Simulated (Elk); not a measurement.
# MnIn4: moments or none

Wanted: the moments of MnIn4 and the energy gained by spin polarisation.

Program: Elk 11.2.3 (patched build). Level of theory: AM05; all-electron APW+lo, Dirac cores, scalar-relativistic bands. Results are calculated unless marked as measured.

This is a report of a sequence of runs, with most program output left out.

## (1) The structure

Symmetry: Im-3m, No. 229, cubic system. The conventional cell has a = 6.018 Å, b = 6.018 Å, c = 6.018 Å, α = 90.00°, β = 90.00°, γ = 90.00°. Mn has 8 In at 2.61 Å nearest. Nearest to In lie 2 Mn at 2.61 Å. invented: MnGa4 (Im-3m) with In for Ga. Farther neighbours are not listed.

The cell is a made-up one and need not be a known phase.

## (2) Start 1: ferro +

The parallel start comes first: it fits the smallest cell, keeps the most symmetry and shows whether parallel moments form.

The last three numbers of an atom's line are a seed field in its sphere. It points against the wanted moment and shrinks by the factor reducebf each loop.

Input file elk.in:

```
tasks
  0
  33
  73

xctype
  100 120 135

rgkmax
  7.0

nempty
  14

swidth
  0.002

reducebf
  0.5

epsengy
  1e-05

maxscl
  100

lmaxi
  2

lmaxapw
  10

lmaxo
  8

spinpol
  .true.

sppath
  './'

avec
  -5.68571347747 5.68571347747 5.68571347747
  5.68571347747 -5.68571347747 5.68571347747
  5.68571347747 5.68571347747 -5.68571347747

atoms
  2
  'Mn.in'
  1
  0.0000000000 0.0000000000 0.0000000000   0.000000 0.000000 -0.262500
  'In.in'
  4
  0.0000000000 0.0000000000 0.5000000000   0.000000 0.000000 0.000000
  0.0000000000 0.5000000000 0.0000000000   0.000000 0.000000 0.000000
  0.5000000000 0.0000000000 0.0000000000   0.000000 0.000000 0.000000
  0.5000000000 0.5000000000 0.5000000000   0.000000 0.000000 0.000000

ngridk
  6 6 6

plot3d
  0 0 0
  1 0 0
  0 1 0
  0 0 1
  27 27 27
```

Launch:

```bash
$ OMP_NUM_THREADS=4 elk
```

Elapsed: 5.7 min, on 4 threads of Arm Neoverse V2, shared host; peak memory 0.69 GiB.

Spin moment in the muffin-tin sphere by atom:

| atom | spin moment in the muffin-tin sphere (μB) |
| --- | --- |
| Mn1 | 0.888 |
| In2 | -0.031 |
| In3 | -0.031 |
| In4 | -0.031 |
| In5 | -0.031 |

Read from the output:

- density of states at the Fermi level: 2.225 states/eV/cell
- moment between the spheres: -0.05864 μB
- magnetization: 0.7074 μB
- final state: ferromagnetic

After 25 cycles the largest moment stands at 0.888 μB.

## (3) Start 2: no spin polarisation

A run without seeds gives the energy of the state without moments.

Changes to elk.in since step 2:

```diff
@@ -2,4 +2,2 @@
   0
-  33
-  73
 
@@ -16,5 +14,2 @@
   0.002
-
-reducebf
-  0.5
 
@@ -35,5 +30,2 @@
 
-spinpol
-  .true.
-
 sppath
@@ -50,3 +42,3 @@
   1
-  0.0000000000 0.0000000000 0.0000000000   0.000000 0.000000 -0.262500
+  0.0000000000 0.0000000000 0.0000000000   0.000000 0.000000 0.000000
   'In.in'
@@ -60,8 +52 @@
   6 6 6
-
-plot3d
-  0 0 0
-  1 0 0
-  0 1 0
-  0 0 1
-  27 27 27
```

Launch:

```bash
$ OMP_NUM_THREADS=4 elk
```

The job ended after 31 s (4 threads; peak memory 0.22 GiB).

Numbers from this step:

- density of states at the Fermi level: 3.789 states/eV/cell
- final state: non-magnetic (no spin polarisation)

It lies 37.7 meV a seeded atom over the first start.

## (4) A faulty input

A slip in the input shows what the program catches and what it lets pass.

Changes to elk.in since step 2:

```diff
@@ -2,4 +2,2 @@
   0
-  33
-  73
 
@@ -9,3 +7,3 @@
 rgkmax
-  7.0
+  high
 
@@ -24,3 +22,3 @@
 maxscl
-  100
+  75
 
@@ -60,8 +58 @@
   6 6 6
-
-plot3d
-  0 0 0
-  1 0 0
-  0 1 0
-  0 0 1
-  27 27 27
```

Launch:

```bash
$ OMP_NUM_THREADS=4 elk
```

Elapsed: 0.01 s, on 4 threads; peak memory 0.05 GiB.

The input was rejected at the start.

The program's message: “Error(readinput): error reading from elk.in”

The fault put into the input: a word for a number.

The value must be typed in digits.

## (5) Energies of the orders

These are free energies at a smearing of 0.0544 eV, so its entropy term is in the differences. They are divided by the number of seeded atoms, so that cells of unlike size compare.

Orders:

```
               start    final state  typed order kept  energy over the lowest (meV a seeded atom)  largest sphere moment (μB)  net moment (μB a primitive cell)  DOS at the Fermi level (states/eV a primitive cell)  mesh matched  CPU time (s)
             ferro +  ferromagnetic               yes                                           0                      0.8885                            0.7074                                                2.225           yes          1315
no spin polarisation   non-magnetic                 -                                       37.74                           0                                 0                                                3.789           yes         112.8
```

## (6) Spin–orbit coupling

Orbital moments arise only with spin–orbit coupling, and measured moments hold them.

The run goes on from the saved lowest state, with the moments along the z axis of the cell.

Changes to elk.in since step 4:

```diff
@@ -1,3 +1,4 @@
 tasks
-  0
+  1
+  15
 
@@ -7,3 +8,3 @@
 rgkmax
-  high
+  7.0
 
@@ -22,6 +23,6 @@
 maxscl
-  75
+  100
 
 lmaxi
-  2
+  3
 
@@ -34,2 +35,8 @@
 spinpol
+  .true.
+
+spinorb
+  .true.
+
+cmagz
   .true.
@@ -48,3 +55,3 @@
   1
-  0.0000000000 0.0000000000 0.0000000000   0.000000 0.000000 -0.262500
+  0.0000000000 0.0000000000 0.0000000000   0.000000 0.000000 -0.000262
   'In.in'
```

Launch:

```bash
$ OMP_NUM_THREADS=4 elk
```

It took 12 min on 4 threads; peak memory 0.72 GiB; 48 min of CPU time.

Spin moment in the muffin-tin sphere by atom:

```
atom  spin moment in the muffin-tin sphere (μB)
 Mn1                                      0.885
 In2                                     -0.030
 In3                                     -0.030
 In4                                     -0.030
 In5                                     -0.030
```

Read from the output:

- density of states at the Fermi level: 2.183 states/eV/cell
- moment between the spheres: -0.05841 μB
- magnetization: 0.7052 μB
- final state: ferromagnetic

Orbital moment <L> in the sphere by atom:

```csv
atom,x (μB),y (μB),z (μB),size
Mn1,0.0000,0.0000,-0.0027,0.0027
In2,0.0005,0.0005,0.0001,0.0007
In3,-0.0005,0.0005,0.0001,0.0007
In4,0.0005,-0.0005,0.0001,0.0007
In5,-0.0005,-0.0005,0.0001,0.0007
```

## (7) Outcome

| Quantity | Value |
| --- | --- |
| lower run | with moments |
| largest site moment | 0.888 μB |
| energy gained by spin polarisation | 37.7 meV a seeded atom |
| with spin–orbit coupling: largest spin moment and its orbital moment | 0.885 and -0.00265 μB |

**Reading.** The crystal holds moments, up to 0.888 μB, and gains 37.7 meV a seeded atom by them. The orbital moment is almost quenched. No antiferromagnetic order was tried, so the session says nothing on how the moments order.

[Logs and program files are shortened in this print: banners, set-up blocks, solver, clock and traceback lines can be left out without a mark of their own.]

[Logs are printed without paths, hosts, clocks, repeated set-up lines and the standing remarks that a program may print on its own settings, such as how far it seeks lower states.]

[Hosts, paths, dates, database ids (printed as entryN), source tags and the programs' standing remarks are cut or masked in the printed files.]

[Where a cell is said to come from a database of computed structures, the database is the Materials Project.]
